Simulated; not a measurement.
# Preparing CaC2 (C2/m) as a host crystal, part 2 of 2

Aim: the runs on the perfect crystal CaC2 (C2/m) that a defect calculation needs first.

Plane-wave PAW DFT, PBEsol; single point of the host's primitive cell on a dense mesh (the session's first sound run).

So far: The starting structure; Primitive cell on a dense mesh; Self-consistent run; Defect free supercell relaxed from its symmetric sites.

**5. Defect free supercell relaxed from displaced atoms**

This step: plane-wave PAW DFT, PBEsol; relaxation of the defect-free supercell from random displacements, a test of the host's stability.

File pristine.rattled/input.yaml:

```yaml
crystal:
  lattice:
    - [-9.2057208918, 3.7776557817, 7.0250657923]
    - [4.9358959638, -3.7776557817, 7.0311903284]
    - [9.2057208918, 3.7776557817, -7.0250657923]
  atoms:
    - { symbol: Ca, position: [0.1266910306, 0.0263348048, 0.3996437742] }
    - { symbol: Ca, position: [0.1266910306, 0.5263348048, 0.8996437742] }
    - { symbol: Ca, position: [0.3766910306, 0.2763348048, 0.8996437742] }
    - { symbol: Ca, position: [0.3766910306, 0.7763348048, 0.3996437742] }
    - { symbol: Ca, position: [0.6266910306, 0.0263348048, 0.8996437742] }
    - { symbol: Ca, position: [0.6266910306, 0.5263348048, 0.3996437742] }
    - { symbol: Ca, position: [0.8766910306, 0.2763348048, 0.3996437742] }
    - { symbol: Ca, position: [0.8766910306, 0.7763348048, 0.8996437742] }
    - { symbol: Ca, position: [0.1233089694, 0.2236651952, 0.1003562258] }
    - { symbol: Ca, position: [0.1233089694, 0.7236651952, 0.6003562258] }
    - { symbol: Ca, position: [0.3733089694, 0.4736651952, 0.6003562258] }
    - { symbol: Ca, position: [0.3733089694, 0.9736651952, 0.1003562258] }
    - { symbol: Ca, position: [0.6233089694, 0.2236651952, 0.6003562258] }
    - { symbol: Ca, position: [0.6233089694, 0.7236651952, 0.1003562258] }
    - { symbol: Ca, position: [0.8733089694, 0.4736651952, 0.1003562258] }
    - { symbol: Ca, position: [0.8733089694, 0.9736651952, 0.6003562258] }
    - { symbol: C, position: [0.0326918865, 0.0728193956, 0.540127509] }
    - { symbol: C, position: [0.0326918865, 0.5728193956, 0.040127509] }
    - { symbol: C, position: [0.2826918865, 0.3228193956, 0.040127509] }
    - { symbol: C, position: [0.2826918865, 0.8228193956, 0.540127509] }
    - { symbol: C, position: [0.5326918865, 0.0728193956, 0.040127509] }
    - { symbol: C, position: [0.5326918865, 0.5728193956, 0.540127509] }
    - { symbol: C, position: [0.7826918865, 0.3228193956, 0.540127509] }
    - { symbol: C, position: [0.7826918865, 0.8228193956, 0.040127509] }
    - { symbol: C, position: [0.2173081135, 0.1771806044, 0.959872491] }
    - { symbol: C, position: [0.2173081135, 0.6771806044, 0.459872491] }
    - { symbol: C, position: [0.4673081135, 0.4271806044, 0.459872491] }
    - { symbol: C, position: [0.4673081135, 0.9271806044, 0.959872491] }
    - { symbol: C, position: [0.7173081135, 0.1771806044, 0.459872491] }
    - { symbol: C, position: [0.7173081135, 0.6771806044, 0.959872491] }
    - { symbol: C, position: [0.9673081135, 0.4271806044, 0.959872491] }
    - { symbol: C, position: [0.9673081135, 0.9271806044, 0.459872491] }
    - { symbol: C, position: [0.029491356, 0.2549288664, 0.2254375104] }
    - { symbol: C, position: [0.029491356, 0.7549288664, 0.7254375104] }
    - { symbol: C, position: [0.279491356, 0.0049288664, 0.2254375104] }
    - { symbol: C, position: [0.279491356, 0.5049288664, 0.7254375104] }
    - { symbol: C, position: [0.529491356, 0.2549288664, 0.7254375104] }
    - { symbol: C, position: [0.529491356, 0.7549288664, 0.2254375104] }
    - { symbol: C, position: [0.779491356, 0.0049288664, 0.7254375104] }
    - { symbol: C, position: [0.779491356, 0.5049288664, 0.2254375104] }
    - { symbol: C, position: [0.220508644, 0.4950711336, 0.7745624896] }
    - { symbol: C, position: [0.220508644, 0.9950711336, 0.2745624896] }
    - { symbol: C, position: [0.470508644, 0.2450711336, 0.7745624896] }
    - { symbol: C, position: [0.470508644, 0.7450711336, 0.2745624896] }
    - { symbol: C, position: [0.720508644, 0.4950711336, 0.2745624896] }
    - { symbol: C, position: [0.720508644, 0.9950711336, 0.7745624896] }
    - { symbol: C, position: [0.970508644, 0.2450711336, 0.2745624896] }
    - { symbol: C, position: [0.970508644, 0.7450711336, 0.7745624896] }
basis:
  ecutwfc: 420
  xc_grid: 2
hamiltonian:
  xc: pbesol
kpoints:
  mp_grid: { grid: [1, 1, 1] }
scf:
  occupations: { method: fermi_dirac, width: 0.01 }
  max_iter: 80
output:
  forces: true
relax:
  f_tol: 0.01
  max_steps: 120
  random_displacement: { amplitude: 0.08, seed: 57 }
checkpoint:
  write: "../pristine.rattled.run"
  compress: false
  write_wavefunctions: false
  write_every: 100000
```

Command:

```
$ dft run input.yaml --threads 4 --pin off --max-ram 7536MiB --backend cpu --events-out ev --progress --plain --runs-dir out
```

Numbers of over 12 decimals in the logs are rounded to 6 here.

The program printed:

```text
[...]
Crystal: 48 atoms, lattice volume = 751.014 Å³
Basis set: ecut = 420 eV, 14701 PW (Γ), exchange–correlation on 180×128×180 points (8 copies of the dense FFT grid, shifted against one another)
Bands: 192, of which v1, the nominal top of the filled ones, is band 144 counted from 1 (143 counted from 0)
Symmetry: 1 space group operations
k-points: 1
[...]
SCF iter   1: F=—  HF=-36584.855093 eV  |F-HF|=—  |Δ(HF+E_count)|=         —  Δρ=6.63e-3  dr2=3.44e-1  ethr=1.77e-3  ⟨swp⟩=6.0  Hψ=758  notcnv=0  defer=22
[...]
SCF iter   6: F=-36584.775564 eV  HF=-36584.775564 eV  |F-HF|=9.49e-8  |Δ(HF+E_count)|=   3.85e-6  Δρ=8.89e-6  dr2=7.26e-7  ethr=8.68e-10  ⟨swp⟩=4.0  Hψ=548  notcnv=0
SCF 1 converged in 6 iterations: F = -36584.775564 eV  dr2 = 7.26e-7
[...]
relax step   1: F+E_penalty+E_count = -36584.77556430 eV  Δ(F+E_penalty+E_count) = +0.000e0 eV  max|allowed force component| = 9.538e0 eV/Å  Δτ_max = 0.0000 Å  (6 SCF iters, dr2 threshold 2.50e-6 eV, accepted)
[...]
relax step   2: F+E_penalty+E_count = -36589.37960572 eV  Δ(F+E_penalty+E_count) = -4.604e0 eV  max|allowed force component| = 1.778e0 eV/Å  Δτ_max = 0.1921 Å  (7 SCF iters, dr2 threshold 1.00e-4 eV, accepted)
relax step   3: F+E_penalty+E_count = -36590.06728940 eV  Δ(F+E_penalty+E_count) = -6.877e-1 eV  max|allowed force component| = 2.398e-2 eV/Å  Δτ_max = 0.1085 Å  (6 SCF iters, dr2 threshold 1.00e-4 eV, accepted)
relax step   4: F+E_penalty+E_count = -36590.06731755 eV  Δ(F+E_penalty+E_count) = -2.815e-5 eV  max|allowed force component| = 2.409e-2 eV/Å  Δτ_max = 0.0000 Å  (5 SCF iters, accepted)
SCF iter   1: F=—  HF=-36590.068882 eV  |F-HF|=—  |Δ(HF+E_count)|=         —  Δρ=9.31e-4  dr2=3.30e-3  ethr=1.06e-5  ⟨swp⟩=4.0  Hψ=356  notcnv=0  defer=43
[...]
SCF iter   7: F=-36590.067950 eV  HF=-36590.067950 eV  |F-HF|=2.53e-9  |Δ(HF+E_count)|=   2.02e-9  Δρ=1.56e-6  dr2=1.70e-8  ethr=3.47e-11  ⟨swp⟩=4.0  Hψ=531  notcnv=0
SCF 5 converged in 7 iterations: F = -36590.067950 eV  dr2 = 1.70e-8
relax step   5: F+E_penalty+E_count = -36590.06794956 eV  Δ(F+E_penalty+E_count) = -6.320e-4 eV  max|allowed force component| = 1.723e-3 eV/Å  Δτ_max = 0.0082 Å  (7 SCF iters, accepted)
SCF converged after 7 iterations
Free energy (F): -36590.067950 eV
[...]
Internal energy: -36590.067950 eV  (E = F + TS)
E sigma→0 (E₀):  -36590.067950 eV
Fermi energy:    5.933408 eV
[...]
--- Forces (eV/Å), atoms counted from 1 ---
  atom   1  Ca     0.00051825    -0.00046944    -0.00078392
  atom   2  Ca    -0.00022239     0.00026361    -0.00061402
  atom   3  Ca     0.00006392     0.00022711    -0.00131185
  atom   4  Ca    -0.00027332    -0.00052178    -0.00068409
  atom   5  Ca     0.00033660     0.00139926    -0.00018905
  atom   6  Ca    -0.00041772     0.00004164    -0.00138010
  atom   7  Ca     0.00007193     0.00034403    -0.00172174
  atom   8  Ca     0.00019701    -0.00064278    -0.00064322
  atom   9  Ca    -0.00064908    -0.00050830     0.00055456
  atom  10  Ca     0.00034655     0.00070255     0.00045339
  atom  11  Ca    -0.00014972    -0.00023952     0.00046875
  atom  12  Ca    -0.00033953    -0.00001949     0.00067351
  atom  13  Ca    -0.00038633     0.00000087     0.00103162
  atom  14  Ca    -0.00033965     0.00031672     0.00075030
  atom  15  Ca    -0.00026909    -0.00007092     0.00083177
  atom  16  Ca     0.00000921    -0.00006665     0.00067971
  atom  17  C     -0.00017255     0.00061439    -0.00076987
  atom  18  C     -0.00033174     0.00052448     0.00014715
  atom  19  C     -0.00013462     0.00018948    -0.00075281
  atom  20  C     -0.00004267    -0.00036996     0.00093939
  atom  21  C     -0.00043830    -0.00015609    -0.00029079
  atom  22  C      0.00085811    -0.00048234    -0.00007108
  atom  23  C     -0.00001896     0.00033704    -0.00022086
  atom  24  C      0.00111223     0.00018926    -0.00105975
  atom  25  C      0.00067614    -0.00016223    -0.00022781
  atom  26  C     -0.00039806    -0.00008925    -0.00018867
  atom  27  C      0.00070707    -0.00040025    -0.00065758
  atom  28  C      0.00023438    -0.00045646     0.00036306
  atom  29  C     -0.00005670    -0.00044901     0.00054893
  atom  30  C     -0.00008146     0.00045623     0.00022346
  atom  31  C      0.00031748    -0.00065338     0.00076232
  atom  32  C     -0.00075868     0.00040989     0.00017515
  atom  33  C      0.00049096    -0.00000932     0.00092584
  atom  34  C      0.00046765     0.00021798    -0.00042231
  atom  35  C      0.00091691     0.00041634    -0.00033458
  atom  36  C      0.00095263    -0.00033818     0.00022776
  atom  37  C     -0.00070530     0.00099656    -0.00011478
  atom  38  C      0.00037787    -0.00060129     0.00052052
  atom  39  C     -0.00051880     0.00046137     0.00021293
  atom  40  C     -0.00019033     0.00005444     0.00028690
  atom  41  C     -0.00058971    -0.00066696     0.00030570
  atom  42  C     -0.00067521    -0.00094109     0.00092571
  atom  43  C     -0.00114992     0.00013360    -0.00012335
  atom  44  C      0.00018245     0.00046844    -0.00041575
  atom  45  C     -0.00098675     0.00062620     0.00027264
  atom  46  C      0.00110075    -0.00007467     0.00061447
  atom  47  C      0.00057053    -0.00092351    -0.00031362
  atom  48  C     -0.00023433    -0.00007195     0.00043532
  max |Σ_I F_I| component: 3.93e-5 eV/Å
--- Relaxed structure (5 steps of the walk, 5 accepted, 0 SCFs on fresh bases) ---
  F+E_penalty+E_count = -36590.06794956 eV   max|allowed force component| = 1.723e-3 eV/Å
  atoms:
    - { symbol: Ca, position: [0.128023, 0.028507, 0.401076] }
    - { symbol: Ca, position: [0.127997, 0.528554, 0.901090] }
    - { symbol: Ca, position: [0.378011, 0.278587, 0.901081] }
    - { symbol: Ca, position: [0.378015, 0.778472, 0.401106] }
    - { symbol: Ca, position: [0.627967, 0.028498, 0.901027] }
    - { symbol: Ca, position: [0.628026, 0.528591, 0.401106] }
    - { symbol: Ca, position: [0.878033, 0.278618, 0.401079] }
    - { symbol: Ca, position: [0.878056, 0.778501, 0.901123] }
    - { symbol: Ca, position: [0.124059, 0.224112, 0.100721] }
    - { symbol: Ca, position: [0.123993, 0.724200, 0.600692] }
    - { symbol: Ca, position: [0.374007, 0.474126, 0.600697] }
    - { symbol: Ca, position: [0.374042, 0.974185, 0.100724] }
    - { symbol: Ca, position: [0.624019, 0.224104, 0.600719] }
    - { symbol: Ca, position: [0.624000, 0.724190, 0.100697] }
    - { symbol: Ca, position: [0.873986, 0.474112, 0.100707] }
    - { symbol: Ca, position: [0.874043, 0.974187, 0.600716] }
    - { symbol: C, position: [0.033714, 0.074245, 0.540964] }
    - { symbol: C, position: [0.033693, 0.574103, 0.040993] }
    - { symbol: C, position: [0.283743, 0.324208, 0.040996] }
    - { symbol: C, position: [0.283701, 0.824124, 0.541011] }
    - { symbol: C, position: [0.533755, 0.074215, 0.041019] }
    - { symbol: C, position: [0.533779, 0.574123, 0.541026] }
    - { symbol: C, position: [0.783724, 0.324198, 0.540982] }
    - { symbol: C, position: [0.783739, 0.824152, 0.040965] }
    - { symbol: C, position: [0.218343, 0.178554, 0.960801] }
    - { symbol: C, position: [0.218273, 0.678473, 0.460778] }
    - { symbol: C, position: [0.468336, 0.428468, 0.460801] }
    - { symbol: C, position: [0.468318, 0.928557, 0.960807] }
    - { symbol: C, position: [0.718323, 0.178538, 0.460828] }
    - { symbol: C, position: [0.718270, 0.678489, 0.960766] }
    - { symbol: C, position: [0.968307, 0.428446, 0.960827] }
    - { symbol: C, position: [0.968281, 0.928586, 0.460773] }
    - { symbol: C, position: [0.030284, 0.255717, 0.226065] }
    - { symbol: C, position: [0.030293, 0.755889, 0.726108] }
    - { symbol: C, position: [0.280269, 0.005799, 0.226078] }
    - { symbol: C, position: [0.280275, 0.505823, 0.726094] }
    - { symbol: C, position: [0.530236, 0.255810, 0.726072] }
    - { symbol: C, position: [0.530312, 0.755857, 0.226138] }
    - { symbol: C, position: [0.780318, 0.005809, 0.726127] }
    - { symbol: C, position: [0.780275, 0.505856, 0.226118] }
    - { symbol: C, position: [0.221774, 0.496936, 0.775730] }
    - { symbol: C, position: [0.221815, 0.996776, 0.275750] }
    - { symbol: C, position: [0.471739, 0.246887, 0.775707] }
    - { symbol: C, position: [0.471713, 0.746870, 0.275667] }
    - { symbol: C, position: [0.721713, 0.496939, 0.275689] }
    - { symbol: C, position: [0.721680, 0.996749, 0.775611] }
    - { symbol: C, position: [0.971756, 0.246855, 0.275674] }
    - { symbol: C, position: [0.971770, 0.746852, 0.775710] }
```

Wall time 6.2 s (4 threads of AMD EPYC 9R45, shared host); peak memory 0.98 GiB.

The steps of the relaxation:

```
step  energy less that of the first step (eV)  largest force component (eV/Å)
   1                                   0.0000                          9.5381
   2                                  -4.6040                          1.7779
   3                                  -5.2917                          0.0240
   4                                  -5.2918                          0.0241
   5                                  -5.2924                          0.0017
```

The relaxation ends 110 meV an atom lower than the displaced start, with a largest force component of 0.0017 eV/Å.

**6. Results**

| Item | Value |
| --- | --- |
| supercell relaxed in its symmetry less the displaced and relaxed one | 0.000 eV |
| energy an atom at the zone centre alone less that on the dense mesh | 0.009 eV |

In words: Step 4: First to last step the energy falls by 0.003 eV; the largest move, 0.007 Å, is that of Ca4 and 15 other atoms alike. Step 5: The energy fell by 5.292 eV from the randomly displaced start; against the sites as typed, Ca7 ends farthest off, by 0.01 Å, once the mean shift is taken out. The displaced cell ends within 0.01 eV of the symmetric one relaxed in its symmetry, so no lower structure shows in this supercell. All at zero temperature.

[Logs are printed without paths, hosts, clocks, repeated set-up lines and the standing remarks that a program may print on its own settings, such as how far it seeks lower states.]

[Hosts, paths, dates, database ids (printed as entryN), source tags and the programs' standing remarks are cut or masked in the printed files.]

[Runs of the host that timed out are not shown.]

[For some hosts the program warned that the k-mesh of the response run may be too coarse for force constants and the static dielectric constant; such warnings are not always shown.]
